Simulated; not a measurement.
# SnS (F-43m): converging a phonon calculation, part 3 of 3

Wanted: convergence of the phonons of SnS (F-43m) against cost.

DFT PBEsol, scalar-relativistic, plane waves, PAW; PAW set soft_1.

So far, highest frequency on the path or at a solved wavevector (cm⁻¹): step 3 (the dispersion) 200; step 5 (q mesh 3×3×3) 197; step 10 (k-mesh 8×8×8, q mesh 2×2×2) 197; step 11 (q mesh 2×2×2) 186; step 12 (k-mesh 18×18×18, q mesh 2×2×2) 187. The relaxed cell has a = 6.419 Å (conventional setting).

## Step 13: Side by side

Times are for 4 threads of Arm Neoverse V1, shared host. Results by setting:

```csv
no.,k-mesh,lowest mode on the q mesh (acoustic modes at Γ apart) (cm⁻¹),highest frequency on the path or at a solved wavevector (cm⁻¹),time,memory (GiB)
1,8×8×8,-116.0,196.6,18 s,0.65
2,12×12×12,-120.4,186.3,47 s,1.2
3,18×18×18,-119.4,186.6,2.4 min,3.1
```

The runs together. Table of phonon density of states by wavenumber; read off at these points; values in 1/cm⁻¹/cell:

```csv
wavenumber (cm⁻¹),8×8×8,12×12×12,18×18×18
-118,5.0e-5,0.00263,0.00178
-108,0.00827,0.00978,0.00963
-102,0.00972,0.00986,0.00981
-92,0.00975,0.0101,0.0100
-82,0.0103,0.0103,0.0103
-72,0.0107,0.0110,0.0110
-68,0.0112,0.0114,0.0114
-58,0.0120,0.0123,0.0123
-48,0.0139,0.0143,0.0143
-42,0.0151,0.0155,0.0155
-32,0.0193,0.0189,0.0190
-22,0.0150,0.0149,0.0150
-18,0.0124,0.0130,0.0130
-8,0.00937,0.0095,0.00947
2,0.00944,0.00914,0.00923
12,0.00909,0.00975,0.00979
18,0.00895,0.00912,0.00926
28,0.00942,0.00953,0.00955
38,0.0104,0.0100,0.0101
42,0.0109,0.0106,0.0106
52,0.0130,0.0130,0.0131
62,0.00976,0.00215,0.00215
68,0.00232,0.00257,0.00255
78,0.0119,0.0149,0.0144
88,0.0791,0.0929,0.0934
92,0.0823,0.0615,0.0635
98,0.0412,0.0429,0.0422
102,0.0309,0.0433,0.0410
108,0.0406,0.0343,0.0358
112,0.0354,0.0312,0.0315
122,0.0338,0.0348,0.0347
128,0.0397,0.0428,0.0422
132,0.0673,0.0586,0.0587
138,0.0317,0.0294,0.0300
148,0.0208,0.0241,0.0246
152,0.0198,0.0220,0.0224
162,0.0377,0.0409,0.0415
168,0.0384,0.0335,0.0335
172,0.0245,0.0203,0.0202
182,0.0115,0.00839,0.00863
188,0.00869,6.3e-4,9.7e-4
198,4.1e-4,-,-
```

The runs together, line S. The partial phonon density of states, S by wavenumber; read off at these points; values in 1/cm⁻¹/cell:

```csv
wavenumber (cm⁻¹),8×8×8,12×12×12,18×18×18
-120.0,6.7e-5,0.00174,0.00113
-110.0,0.00580,0.00864,0.00799
-100.0,0.0114,0.00889,0.00978
-90.0,0.00767,0.0102,0.00931
-81.8,0.0135,0.00700,0.00807
-80.0,0.0104,0.00590,0.00591
-70.0,0.00617,0.00916,0.00781
-62.8,0.0123,0.00934,0.0108
-60.0,0.0117,0.00681,0.00704
-50.0,0.00809,0.00885,0.00946
-40.0,0.00728,0.00742,0.00727
-30.0,0.00827,0.0103,0.00987
-20.0,0.00772,0.00638,0.00632
-10.0,0.00244,0.00293,0.00382
0.0,5.3e-4,8.0e-4,7.8e-4
10.0,0.00302,0.00335,0.00313
20.0,0.00655,0.00418,0.00357
30.0,0.00449,0.00332,0.00350
40.0,0.00383,0.00406,0.00415
50.0,0.00508,0.00585,0.00617
60.0,0.00397,0.00300,0.00311
70.0,3.7e-4,3.6e-4,3.7e-4
80.0,0.00186,0.00286,0.00279
90.0,0.0147,0.0145,0.0146
91.7,0.0147,0.0131,0.0134
100.0,0.00851,0.00822,0.00813
110.0,0.00841,0.00922,0.00911
120.0,0.0148,0.0151,0.0151
130.0,0.0305,0.0308,0.0306
131.9,0.0357,0.0335,0.0336
134.0,0.0368,0.0325,0.0329
140.0,0.0186,0.0185,0.0186
150.0,0.0144,0.0196,0.0201
160.0,0.0265,0.0336,0.0337
161.5,0.0268,0.0346,0.0353
167.8,0.0342,0.0293,0.0288
170.0,0.0283,0.0252,0.0254
180.0,0.0127,0.0105,0.0108
190.0,0.00704,4.7e-4,6.1e-4
200.0,2.5e-4,0,0
210.0,0,-,-
```

## Step 14: Another cutoff, cutoff 170 eV, q mesh 2×2×2

The cutoff is set to 170 eV on a small fixed q mesh.

File input.yaml:

```yaml
crystal:
  lattice:
    - [0.0, 3.209302437, 3.209302437]
    - [3.209302437, 0.0, 3.209302437]
    - [3.209302437, 3.209302437, 0.0]
  atoms:
    - { symbol: Sn, position: [0.0, 0.0, 0.0] }
    - { symbol: S, position: [0.75, 0.75, 0.75] }
kpoints:
  mp_grid: { grid: [12, 12, 12] }
hamiltonian:
  xc: pbesol
  pseudopotentials: { kind: paw, paw: { folder: soft_1 }, xc_functional: pbe }
scf:
  occupations: { method: methfessel_paxton, width: 0.2 }
output:
  eigenvalues: true
phonons:
  method: dfpt
  qmesh: [2, 2, 2]
  temperatures: { t_max: 1000, t_step: 50 }
  qpath:
    path:
      - [[0.0, 0.0, 0.0], [-0.5, -0.5, 0.0], [-0.375, -0.375, 0.25]]
      - [[-0.375, 0.0, 0.375], [0.0, 0.0, 0.0], [0.0, 0.0, 0.5], [-0.5, -0.25, 0.25], [-0.5, -0.5, 0.0]]
    npoints: 10
basis:
  ecutwfc: 170
```

Started as:

```sh
> dft run input.yaml --threads 4 --pin off --max-ram 10240MiB --backend cpu --events-out ev --progress --plain --runs-dir out
```

Numbers of over 12 decimals in the logs are rounded to 6 here.

The log of the run:

```text
Warning: basis.ecutwfc = 170 eV is below the records' recommended 420 eV, and the density's cutoff is lower with it unless basis.ecutrho_ratio is high enough to keep the records' density cutoff: compare with a run at a higher cutoff
[...]
Crystal: 2 atoms, lattice volume = 66.109 Å³
Basis set: ecut = 170 eV, 331 PW (Γ), exchange–correlation on 40×40×40 points (8 copies of the dense FFT grid, shifted against one another)
Bands: 14, of which v1, the nominal top of the filled ones, is band 10 counted from 1 (9 counted from 0)
Symmetry: 24 space group operations
k-points: 72 of 1728 (time reversal used)
[...]
SCF iter   1: F=—  HF=-6823.384945 eV  |F-HF|=—  |Δ(HF+E_count)|=         —  Δρ=6.06e-2  dr2=1.57e0  ethr=3.10e-3  ⟨swp⟩=4.7  Hψ=5241  notcnv=0
[...]
SCF iter   9: F=-6822.204599 eV  HF=-6822.204599 eV  |F-HF|=0.00e0  |Δ(HF+E_count)|=  9.09e-12  S|Δr|=    0.00e0  Δρ=9.33e-9  dr2=1.03e-13  ethr=1.00e-12  ⟨swp⟩=5.4  Hψ=3905  notcnv=0
SCF 1 converged in 9 iterations: F = -6822.204599 eV  dr2 = 1.03e-13
[...]
SCF iter   5: F=-6822.204599 eV  HF=-6822.204599 eV  |F-HF|=3.64e-12  |Δ(HF+E_count)|=  3.64e-12  S|Δr|=    0.00e0  Δρ=7.09e-8  dr2=4.00e-12  ethr=1.00e-12  ⟨swp⟩=2.6  Hψ=2580  notcnv=0
SCF 2 converged in 5 iterations: F = -6822.204599 eV  dr2 = 4.00e-12
k-points: 280 of 1728 (irreducible under 4 space group operations, time reversal used)
[...]
SCF iter   5: F=-6822.205264 eV  HF=-6822.205264 eV  |F-HF|=5.37e-11  |Δ(HF+E_count)|=   1.25e-9  Δρ=1.57e-7  dr2=4.20e-11  ethr=1.00e-12  ⟨swp⟩=4.2  Hψ=16392  notcnv=0
SCF 3 converged in 5 iterations: F = -6822.205264 eV  dr2 = 4.20e-11
[...]
DFPT response loops at Γ: preconditioner auto → none (the input reference at scf.mixing.eps_inf says where Resta's filter doesn't serve); β = 0.50; Broyden in place of MSR1
[...]
SCF converged after 9 iterations
[...]
Free energy (F): -6822.204599 eV
[...]
Internal energy: -6822.206617 eV  (E = F + TS)
E sigma→0 (E₀):  -6822.205103 eV
Entropy (-TS):   0.002018 eV (1.009 meV/atom)
Fermi energy:    5.275757 eV
[...]
--- Band table (eV; the first three rows and the last of 72) ---
  k-point 0: bands = [... 6 lower, 0.1438, 2.8178, 2.8178, 2.8178, 7.1959, 7.1959, 7.1959, 10.4699]
  k-point 1: bands = [... 6 lower, -0.0739, 2.7789, 2.7789, 2.9381, 7.1185, 7.2697, 7.2697, 10.8082]
  k-point 2: bands = [... 6 lower, -0.5746, 2.6789, 2.6789, 3.1591, 7.1261, 7.4602, 7.4602, 11.5402]
  k-point 71: bands = [... 6 lower, -2.5286, 1.2826, 1.3596, 5.2445, 7.4301, 7.5386, 9.7779, 10.6889]
[...]
ASR residual: 7.191e-4 → 0.000e0 eV/Å²; symmetrization residual: 7.624e-6 eV/Å²
  ASR residual per site (eV/Å²): 2.50e-5 7.19e-4
  Γ frequencies (cm⁻¹): 0.00 0.00 0.00 141.81 141.81 141.81
  Unit cell's response to a homogeneous field, on a k mesh of 12×12×12: 1 representative field direction (Σ response iterations 8)
  ε∞ (high-frequency dielectric tensor):
        9.252416     0.000000     0.000000
       -0.000000     9.252416    -0.000000
       -0.000000     0.000000     9.252416
  ε⁰ (static dielectric tensor): not given — the deck does not say what the cell's rigid motions are, and on a molecule in a box or a wire the rigid rotations would enter the sum over the modes at Γ. For a crystal or a slab, whose only rigid motions are the translations, set phonons.rigid_motions: translations.
  Born effective charges Z* (e; rows j = field, columns β = displacement):
    site 0:
         2.57364    0.00000    0.00000
         0.00000    2.57364   -0.00000
        -0.00000   -0.00000    2.57364
    site 1:
        -2.57364   -0.00000   -0.00000
        -0.00000   -2.57364    0.00000
         0.00000    0.00000   -2.57364
  Z* charge neutrality: 3.184e-5 e pre-enforcement
  k-mesh period / interband length: 54.5 Å / 2.31 Å = 23.62 at k = (0.1667, -0.5000, -0.3333), direct gap 1.361 eV — 14 or more, which is no proof of convergence
  optical modes at Γ without the LO–TO term, one row a degenerate level:
      ω (cm⁻¹)  modes    IR ((D/Å)²/amu)
        141.81      3            18.1611
  optical modes at Γ + LO–TO along q̂ = [1.0000, 0.0000, 0.0000]:
      ω (cm⁻¹)  modes    IR ((D/Å)²/amu)
        141.81      2            12.1074
        203.02      1             6.0537
  optical modes at Γ + LO–TO along q̂ = [0.0000, 1.0000, 0.0000]:
      ω (cm⁻¹)  modes    IR ((D/Å)²/amu)
        141.81      2            12.1074
        203.02      1             6.0537
  optical modes at Γ + LO–TO along q̂ = [0.0000, 0.0000, 1.0000]:
      ω (cm⁻¹)  modes    IR ((D/Å)²/amu)
        141.81      2            12.1074
        203.02      1             6.0537
--- Phonons (arbitrary-q DFPT): 3 irreducible q on the 2×2×2 mesh ---
[...]
interpolated dispersion: 63 rows × 6 modes
[...]
```

Elapsed: 21 s, on 4 threads of Arm Neoverse V1, shared host; peak memory 0.63 GiB.

The run finished; it serves as a test, and its numbers are not taken as the result.

## Step 15: Another cutoff, cutoff 230 eV, q mesh 2×2×2

The cutoff is set to 230 eV on a small fixed q mesh.

input.yaml, as its differences from that of step 14:

```diff
@@ -27,2 +27,2 @@
 basis:
-  ecutwfc: 170
+  ecutwfc: 230
```

The log of the run:

```text
[...]
Crystal: 2 atoms, lattice volume = 66.109 Å³
Basis set: ecut = 230 eV, 531 PW (Γ), exchange–correlation on 48×48×48 points (8 copies of the dense FFT grid, shifted against one another)
Bands: 14, of which v1, the nominal top of the filled ones, is band 10 counted from 1 (9 counted from 0)
Symmetry: 24 space group operations
k-points: 72 of 1728 (time reversal used)
[...]
SCF iter   1: F=—  HF=-6834.051845 eV  |F-HF|=—  |Δ(HF+E_count)|=         —  Δρ=2.01e-2  dr2=4.61e-1  ethr=3.10e-3  ⟨swp⟩=6.0  Hψ=5994  notcnv=0
[...]
SCF iter  10: F=-6833.935167 eV  HF=-6833.935167 eV  |F-HF|=3.64e-12  |Δ(HF+E_count)|=  3.46e-11  S|Δr|=    0.00e0  Δρ=2.51e-8  dr2=3.38e-13  ethr=1.00e-12  ⟨swp⟩=6.1  Hψ=4191  notcnv=0
SCF 1 converged in 10 iterations: F = -6833.935167 eV  dr2 = 3.38e-13
[...]
SCF iter   4: F=-6833.935167 eV  HF=-6833.935167 eV  |F-HF|=5.46e-12  |Δ(HF+E_count)|=  1.82e-11  S|Δr|=    0.00e0  Δρ=1.34e-7  dr2=7.23e-12  ethr=1.00e-12  ⟨swp⟩=1.4  Hψ=2691  notcnv=0
SCF 2 converged in 4 iterations: F = -6833.935167 eV  dr2 = 7.23e-12
[...]
SCF converged after 10 iterations
[...]
Free energy (F): -6833.935167 eV
[...]
Internal energy: -6833.937008 eV  (E = F + TS)
E sigma→0 (E₀):  -6833.935627 eV
Entropy (-TS):   0.001842 eV (0.921 meV/atom)
Fermi energy:    5.343445 eV
[...]
--- Band table (eV; the first three rows and the last of 72) ---
  k-point 0: bands = [... 6 lower, 0.3810, 2.7542, 2.7542, 2.7542, 7.0905, 7.0905, 7.0905, 10.6097]
  k-point 1: bands = [... 6 lower, 0.1486, 2.7128, 2.7128, 2.8984, 7.0280, 7.1631, 7.1631, 10.9342]
  k-point 2: bands = [... 6 lower, -0.3765, 2.6077, 2.6077, 3.1396, 7.0307, 7.3482, 7.3482, 11.6282]
  k-point 71: bands = [... 6 lower, -2.2421, 1.2008, 1.2850, 5.3557, 7.3233, 7.3616, 9.6713, 10.6013]
[...]
ASR residual: 4.786e-5 → 0.000e0 eV/Å²; symmetrization residual: 3.086e-6 eV/Å²
  ASR residual per site (eV/Å²): 4.79e-5 2.96e-5
  Γ frequencies (cm⁻¹): 0.00 0.00 0.00 154.66 154.66 154.66
--- Phonons (arbitrary-q DFPT): 3 irreducible q on the 2×2×2 mesh ---
[...]
interpolated dispersion: 62 rows × 6 modes
[...]
```

Wall time 22 s (4 threads); peak memory 0.79 GiB; 82 s of CPU time.

The run finished; it serves as a test, and its numbers are not taken as the result.

## Step 16: Another cutoff, cutoff 290 eV, q mesh 2×2×2

The cutoff is set to 290 eV on a small fixed q mesh.

input.yaml, as its differences from that of step 15:

```diff
@@ -27,2 +27,2 @@
 basis:
-  ecutwfc: 230
+  ecutwfc: 290
```

The log of the run:

```text
[...]
Crystal: 2 atoms, lattice volume = 66.109 Å³
Basis set: ecut = 290 eV, 725 PW (Γ), exchange–correlation on 54×54×54 points (8 copies of the dense FFT grid, shifted against one another)
Bands: 14, of which v1, the nominal top of the filled ones, is band 10 counted from 1 (9 counted from 0)
Symmetry: 24 space group operations
k-points: 72 of 1728 (time reversal used)
[...]
SCF iter   1: F=—  HF=-6835.015840 eV  |F-HF|=—  |Δ(HF+E_count)|=         —  Δρ=1.83e-2  dr2=4.50e-1  ethr=3.10e-3  ⟨swp⟩=6.3  Hψ=6335  notcnv=0
[...]
SCF iter   9: F=-6834.902754 eV  HF=-6834.902754 eV  |F-HF|=1.82e-12  |Δ(HF+E_count)|=  3.81e-10  S|Δr|=    0.00e0  Δρ=8.93e-8  dr2=4.22e-12  ethr=1.00e-12  ⟨swp⟩=7.5  Hψ=5072  notcnv=0
SCF 1 converged in 9 iterations: F = -6834.902754 eV  dr2 = 4.22e-12
[...]
SCF iter   4: F=-6834.902754 eV  HF=-6834.902754 eV  |F-HF|=7.28e-12  |Δ(HF+E_count)|=  1.55e-11  S|Δr|=    0.00e0  Δρ=1.47e-7  dr2=8.03e-12  ethr=1.00e-12  ⟨swp⟩=1.4  Hψ=2474  notcnv=0
SCF 2 converged in 4 iterations: F = -6834.902754 eV  dr2 = 8.03e-12
[...]
SCF converged after 9 iterations
[...]
Free energy (F): -6834.902754 eV
[...]
Internal energy: -6834.904265 eV  (E = F + TS)
E sigma→0 (E₀):  -6834.903132 eV
Entropy (-TS):   0.001511 eV (0.755 meV/atom)
Fermi energy:    5.334691 eV
[...]
--- Band table (eV; the first three rows and the last of 72) ---
  k-point 0: bands = [... 6 lower, 0.3921, 2.7438, 2.7438, 2.7438, 7.0506, 7.0506, 7.0506, 10.6274]
  k-point 1: bands = [... 6 lower, 0.1595, 2.7022, 2.7022, 2.8879, 6.9934, 7.1239, 7.1239, 10.9468]
  k-point 2: bands = [... 6 lower, -0.3672, 2.5957, 2.5957, 3.1319, 6.9981, 7.3096, 7.3096, 11.6285]
  k-point 71: bands = [... 6 lower, -2.2113, 1.1856, 1.2657, 5.3666, 7.2986, 7.3088, 9.6192, 10.5743]
[...]
ASR residual: 4.741e-5 → 0.000e0 eV/Å²; symmetrization residual: 1.726e-6 eV/Å²
  ASR residual per site (eV/Å²): 3.78e-5 4.74e-5
  Γ frequencies (cm⁻¹): 0.00 0.00 0.00 154.28 154.28 154.28
--- Phonons (arbitrary-q DFPT): 3 irreducible q on the 2×2×2 mesh ---
[...]
interpolated dispersion: 62 rows × 6 modes
[...]
```

It took 33 s on 4 threads; peak memory 0.89 GiB.

The run finished; it serves as a test, and its numbers are not taken as the result.

## Step 17: Another cutoff, cutoff 360 eV, q mesh 2×2×2

The cutoff is set to 360 eV on a small fixed q mesh.

input.yaml, as its differences from that of step 16:

```diff
@@ -27,2 +27,2 @@
 basis:
-  ecutwfc: 290
+  ecutwfc: 360
```

The log of the run:

```text
[...]
Crystal: 2 atoms, lattice volume = 66.109 Å³
Basis set: ecut = 360 eV, 965 PW (Γ), exchange–correlation on 60×60×60 points (8 copies of the dense FFT grid, shifted against one another)
Bands: 14, of which v1, the nominal top of the filled ones, is band 10 counted from 1 (9 counted from 0)
Symmetry: 24 space group operations
k-points: 72 of 1728 (time reversal used)
[...]
k-point 71: bands = [... 6 lower, -2.2091, 1.1842, 1.2640, 5.3673, 7.2959, 7.2987, 9.6117, 10.5703]
[...]
ASR residual: 4.603e-5 → 0.000e0 eV/Å²; symmetrization residual: 7.310e-7 eV/Å²
  ASR residual per site (eV/Å²): 2.91e-6 4.60e-5
  Γ frequencies (cm⁻¹): 0.00 0.00 0.00 152.97 152.97 152.97
--- Phonons (arbitrary-q DFPT): 3 irreducible q on the 2×2×2 mesh ---
[...]
interpolated dispersion: 62 rows × 6 modes
[...]
[key lines of the parts left out:]
SCF converged after 9 iterations
Free energy (F): -6834.962140 eV
Fermi energy:    5.332307 eV
```

It took 40 s on 4 threads; peak memory 1.1 GiB.

Frequencies (cm⁻¹) solved at each irreducible wavevector; negative means imaginary. Frequencies by wavevector, by row:

```csv
q in reciprocal lattice units,star,mode 1,mode 2,mode 3,mode 4,mode 5,mode 6
0 0 0,1,0,0,0,153,153,153
0 0 -0.5,4,-30.1,-30.1,102.4,133.2,133.2,176.1
0 -0.5 -0.5,3,-120.3,-120.3,77.2,77.2,102.5,186.4
```

The highest optical mode at the zone centre (no LO-TO term) is 153.0 cm⁻¹, +0.1 cm⁻¹ against the base run.

## Step 18: Another cutoff, cutoff 550 eV, q mesh 2×2×2

The cutoff is set to 550 eV on a small fixed q mesh.

input.yaml, as its differences from that of step 17:

```diff
@@ -27,2 +27,2 @@
 basis:
-  ecutwfc: 360
+  ecutwfc: 550
```

The log of the run:

```text
[...]
Crystal: 2 atoms, lattice volume = 66.109 Å³
Basis set: ecut = 550 eV, 1917 PW (Γ), exchange–correlation on 72×72×72 points (8 copies of the dense FFT grid, shifted against one another)
Bands: 14, of which v1, the nominal top of the filled ones, is band 10 counted from 1 (9 counted from 0)
Symmetry: 24 space group operations
k-points: 72 of 1728 (time reversal used)
[...]
k-point 71: bands = [... 6 lower, -2.2092, 1.1840, 1.2639, 5.3671, 7.2952, 7.2979, 9.6102, 10.5694]
[...]
ASR residual: 2.545e-5 → 0.000e0 eV/Å²; symmetrization residual: 4.268e-6 eV/Å²
  ASR residual per site (eV/Å²): 2.54e-5 1.48e-5
  Γ frequencies (cm⁻¹): 0.00 0.00 0.00 152.83 152.83 152.83
--- Phonons (arbitrary-q DFPT): 3 irreducible q on the 2×2×2 mesh ---
[...]
interpolated dispersion: 62 rows × 6 modes
[...]
[key lines of the parts left out:]
SCF converged after 9 iterations
Free energy (F): -6834.965095 eV
Fermi energy:    5.331879 eV
```

Wall time 74 s (4 threads); peak memory 1.6 GiB; 4.8 min of CPU time.

Frequencies (cm⁻¹) solved at each irreducible wavevector; negative means imaginary. Frequencies by wavevector, by row:

| q in reciprocal lattice units | star | mode 1 | mode 2 | mode 3 | mode 4 | mode 5 | mode 6 |
| --- | --- | --- | --- | --- | --- | --- | --- |
| 0 0 0 | 1 | 0 | 0 | 0 | 152.8 | 152.8 | 152.8 |
| 0 0 -0.5 | 4 | -30.1 | -30.1 | 102.3 | 133 | 133 | 175.9 |
| 0 -0.5 -0.5 | 3 | -120.5 | -120.5 | 77 | 77 | 102.4 | 186.2 |

The highest optical mode at the zone centre (no LO-TO term) is 152.8 cm⁻¹, -0.1 cm⁻¹ against the base run.

## Step 19: Summary of results

```
highest optical mode at the zone centre (no LO-TO term), k-mesh 4×4×4    : 171 cm⁻¹
highest optical mode at the zone centre (no LO-TO term), k-mesh 6×6×6    : 159 cm⁻¹
highest optical mode at the zone centre (no LO-TO term), k-mesh 8×8×8    : 154 cm⁻¹
highest optical mode at the zone centre (no LO-TO term), k-mesh 12×12×12 : 153 cm⁻¹
highest optical mode at the zone centre (no LO-TO term), k-mesh 18×18×18 : 154 cm⁻¹
highest optical mode at the zone centre (no LO-TO term), cutoff 170 eV   : 142 cm⁻¹
highest optical mode at the zone centre (no LO-TO term), cutoff 230 eV   : 155 cm⁻¹
highest optical mode at the zone centre (no LO-TO term), cutoff 290 eV   : 154 cm⁻¹
highest optical mode at the zone centre (no LO-TO term), cutoff 360 eV   : 153 cm⁻¹
highest optical mode at the zone centre (no LO-TO term), cutoff 550 eV   : 153 cm⁻¹
```

What this shows: The base run has imaginary modes (down to 120i cm⁻¹), and the series also tests whether they stay. Over the whole q mesh series, coarse runs included, the lowest frequency on the path runs from -135.0 to -120.4 cm⁻¹; from 4×4×4 on it stays within 0.1 cm⁻¹ of the finest run (6×6×6), against a tolerance of 1.2. Over the whole k mesh series, coarse runs included, the lowest mode on the q mesh (acoustic modes at Γ apart) runs from -121.3 to -94.7 cm⁻¹; from 12×12×12 on all solved modes stay within 1.0 cm⁻¹ of the finest run (18×18×18), against a tolerance of 1.9. Over the whole cutoff series, coarse runs included, the lowest mode on the q mesh (acoustic modes at Γ apart) runs from -123.7 to -118.2 cm⁻¹; from 290 eV on all solved modes stay within 1.8 cm⁻¹ of the finest run (550 eV), against a tolerance of 1.9. All runs share the cell relaxed at the base settings, which is not exactly at rest under another k mesh or cutoff. Where the functional closes the gap at Γ, the partly filled states at that one point of a Γ-centred mesh soften the zone-centre modes by up to a few per cent. With no gap, or one that is small against the smearing, the frequencies hang on the k mesh and the smearing, most of all near Kohn anomalies. A semilocal functional can close a gap that the real compound would have, so the metallic treatment may be an artefact of the level. Spin-orbit coupling is left out, which can matter for the heavy elements here. The PAW files were made for PBE and serve the other functionals too. A phonon run warned that its eigensolver left some bands unconverged in a pass. These are harmonic frequencies at zero temperature: anharmonic shifts, linewidths and thermal expansion are left out.

[Logs are printed without paths, hosts, clocks, repeated set-up lines and the standing remarks that a program may print on its own settings, such as how far it seeks lower states.]

[Hosts, paths, dates, database ids (printed as entryN), source tags and the programs' standing remarks are cut or masked in the printed files.]
